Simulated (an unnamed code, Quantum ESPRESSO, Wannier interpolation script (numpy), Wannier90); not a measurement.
# LiPt in the unnamed code and in Quantum ESPRESSO with Wannier90, part 2 of 2

Aim: run one cell of LiPt through two programs and see how far the Hall conductivities agree.

unnamed code, and Quantum ESPRESSO with Wannier90; PBE, plane waves, spinors with spin–orbit coupling; Wannier interpolation.

So far. Step 4 (Interpolation on dense meshes): On the meshes from coarse to fine the spin Hall component z:xy at 300 K reads 248, 318 and 339 (hbar/e) S/cm. The last step changes it by about 6 %. Step 5 (Self-consistent run, Quantum ESPRESSO): The run, held to time reversal, converged; its Fermi energy lies at 14.26 eV on this program's zero.

## (9) Berry-phase sums

Level of this step: Wannier interpolation of PBE plane-wave DFT on spinors with spin-orbit coupling, PseudoDojo norm-conserving fully relativistic potentials; rigid bands, intrinsic parts (Wannier interpolation script (numpy)).

The same sums are made on Wannier90's model.

A script takes Wannier90's subspace and gauge as they are, with no iterations of its own, and reads the exact spin matrices. Pairs of states closer than 0.02 eV are damped in the spin and orbital sums (the key broadening serves the optics alone). Meshes are rounded to multiples of the Wannier mesh, and the results are averaged over the point group, which imposes its zeros and equalities. The key l_leaves_out drops the listed p shells from the orbital operator. 

File berry.in:

```
seed = w
model = wannier90
reduce_mesh = true
fermi_energy = 14.26337
temperature = 300
threads = 2
electrons = 11
meshes = 36 36 18  72 72 36  108 108 54
outer_window = 5.68 51.73
frozen_window = 5.68 17.26
l_leaves_out = 2 4  # p shells of the metals
broadening = 0.05
plane = -0.5 -0.5 -0.0  1 0 0  0 1 0
plane_points = 61
node_window = 0.2
node_mesh = 14
```

Launch:

```console
> python berry.py berry.in
```

The log of the run:

```text
Wannier interpolation of Berry-phase quantities

 bands 54, functions 26, k-points 108 (6 6 3), neighbours 8
 states in the outer window: 44 to 52; frozen: 10 to 14
 subspace: Omega_I = 21.1231 A^2 [...]; least singular value of the projections 1.18e-01; [...]; share on the trial orbitals 0.9860
 total spread 35.6705 A^2
   n      centre (A)                     spread (A^2)
   1    0.0000    0.0000    2.1130     1.6221
   2    0.0000    0.0000    2.1130     1.6221
   3    0.0000    0.0000    2.1130     1.2372
   4    0.0000    0.0000    2.1130     1.2372
   5    0.0000   -0.0258    2.1130     1.2293
   6    0.0000   -0.0258    2.1130     1.2293
[...]
sums are averaged over 24 operations of the point group (12 with time reversal)
 Fermi level of the model for 11 electrons at 300 K: 14.2660 eV (+3 meV from the typed one)
 model ready after 6 s

 anomalous Hall conductivity at the Fermi level (S/cm)
   mesh            T = 0: yz          zx          xy    |  T: yz          zx          xy       seconds   points summed
   36   36   18          0.0         0.0         0.0  |         0.0         0.0         0.0      13.8     23328
   72   72   36          0.0         0.0         0.0  |         0.0         0.0         0.0       8.6     14364
  108  108   54          0.0         0.0         0.0  |         0.0         0.0         0.0      23.7     39960
 mesh 36 36 18: spin Hall z:xy x:yz y:zx     273.5     649.4     -13.4; orbital    2417.7     -15.1    1353.5; Nernst   0.000   0.000   0.000
 mesh 72 72 36: spin Hall z:xy x:yz y:zx     339.7     782.3     -17.3; orbital    2445.7      -8.2    1367.5; Nernst   0.000   0.000   0.000
 mesh 108 108 54: spin Hall z:xy x:yz y:zx     346.1     820.7     -15.6; orbital    2448.3      -5.6    1367.8; Nernst   0.000   0.000   0.000
 largest part removed by the averaging on the shifted mesh 36 36 18 (noise of model and mesh): ahc 5, shc 167, ohc 30

 at the Fermi level, T = 300 K: states below 11.001, density of states 0.611 /eV a cell
[...]
plasma energies xx yy zz (eV):    7.158    7.158    2.928
[...]
spin Hall conductivity ((hbar/e) S/cm); rows current, columns field
   x         0.0        0.0        0.0
             0.0        0.0      820.7
             0.0       15.6        0.0
   y         0.0        0.0     -820.7
             0.0        0.0        0.0
           -15.6        0.0        0.0
   z         0.0      346.1        0.0
          -346.1        0.0        0.0
             0.0        0.0        0.0
 orbital (atom-centred) Hall conductivity ((hbar/e) S/cm); rows current, columns field
   x         0.0        0.0        0.0
             0.0        0.0       -5.6
             0.0    -1367.8        0.0
   y         0.0        0.0        5.6
             0.0        0.0        0.0
          1367.8        0.0        0.0
   z         0.0     2448.3        0.0
         -2448.3        0.0        0.0
             0.0        0.0        0.0
[...]
curvature map on 61 x 61 points: largest |Omega| x y z (A^2)        0.0        0.0       41.5

 touching points of neighbouring bands within 0.2 eV: 3 found (1 s; the search isn't exhaustive)
    k (fractional)              lower band  E-EF (eV)  Chern number
  -0.0004  -0.0001  -0.0004       13       0.116 line or unresolved
   0.1946  -0.1946  -0.5000       13      -0.137 line or unresolved
  -0.1946   0.1946  -0.5000       13      -0.137 line or unresolved

 done after 56 s
```

Run time: 56 s. Hardware: 2 threads of Arm Neoverse V2, shared host; peak memory 0.32 GiB.

The model follows the run's bands within 1.5 eV of the Fermi energy to 20 meV r.m.s. and 68 meV at worst, inside the 50 and 400 meV that were set as limits.

On the meshes from coarse to fine the spin Hall component z:xy at 300 K reads 274, 340 and 346 (hbar/e) S/cm. The last step changes it by about 2 %.

## (10) Side by side

Potentials: PAW in the unnamed code, norm-conserving in Quantum ESPRESSO. Cutoffs 420 and 966 eV, self-consistent meshes 9×9×5 and 9×9×5, smearing 0.05 and 0.05 eV.

```tsv
quantity	unnamed code	Quantum ESPRESSO
spin Hall conductivity ((hbar/e) S/cm)	339	346
miss along the path near the Fermi energy, r.m.s. (eV)	0.01826	0.0197
```

The runs together, line x:yz. The spin Hall conductivity, x:yz by shift of the Fermi energy, zero at the neutral filling; values in (hbar/e) S/cm:

```tsv
shift of the Fermi energy (eV)	unnamed code	Quantum ESPRESSO
-1.50	174	146
-1.40	211	263
-1.30	931	1003
-1.20	1367	1301
-1.10	1101	1001
-1.00	1005	951
-0.90	1027	992
-0.80	964	990
-0.65	1044	1060
-0.55	895	923
-0.45	904	850
-0.35	1013	940
-0.25	958	934
-0.15	903	847
-0.05	984	915
0.00	860	821
0.05	903	890
0.15	863	817
0.25	973	909
0.35	927	926
0.45	1003	984
0.55	1167	1110
0.65	1060	1035
0.80	924	934
0.90	867	868
1.00	832	832
1.10	802	762
1.20	895	763
1.30	976	872
1.40	989	961
1.50	1002	995
```

## (11) By hand

The volume an atom is 13.62 Å³, and its cube root, d = 2.39 Å, serves as a length scale. One conductance quantum over that length gives (e²/h)/d = 3.874×10⁻⁵ S / 2.39×10⁻⁸ cm = 1621 S/cm. The computed 346 (ħ/e) × S/cm is 0.21 of that. For a sample with a resistivity of 50 μΩ cm (σ = 2×10⁴ S/cm, a value assumed for the example) the spin Hall angle, θ = (2e/ħ) σ_s/σ, would be 2 × 346/20000 = 3.5 %; authors who leave out the factor 2 quote half of that.

## (12) Outcome

```yaml
spin_hall_conductivity_dft: 339 (hbar/e) S/cm
spin_hall_conductivity_quantum_espresso: 346 (hbar/e) S/cm
```

The spin Hall conductivities, 339 and 346, differ by 2.0 % of the larger, which lies inside the last mesh step of the sums (21), so no difference between the programs is shown. Over the scan the two curves (x:yz) lie furthest apart at a shift of 1.20 eV (895 against 763), which is 9.7 % of the larger curve's peak. Both models are summed by one script on like meshes, so this tests the states and the Wannier functions, not the sum. The spin operators differ too: projected for the unnamed code, exact for Quantum ESPRESSO. postw90, at 0 K, on coarse meshes and at the typed Fermi energy, gives a spin Hall component z:xy of 116 on 24×24×12; sums at 0 K on such meshes scatter, so these are rough checks. The orbital Hall values in the logs, 4910 and 2448, rest on different operators (the key l_leaves_out is set in one alone) and can't be compared. Only the intrinsic part is computed; wherever there are carriers, scattering adds side-jump and skew parts of either sign.

[Logs and program files are shortened in this print: banners, set-up blocks, solver, clock and traceback lines can be left out without a mark of their own.]

[Logs are printed without paths, hosts, clocks, repeated set-up lines and the standing remarks that a program may print on its own settings, such as how far it seeks lower states.]

[Hosts, paths, dates, database ids (printed as entryN), source tags and the programs' standing remarks are cut or masked in the printed files.]

[Where a cell is said to come from a database of computed structures, the database is the Materials Project.]

[Lattice constants of own cells that a recipe calls measured were typed without a cited source.]

[This study's Quantum ESPRESSO runs used version 7.5.]
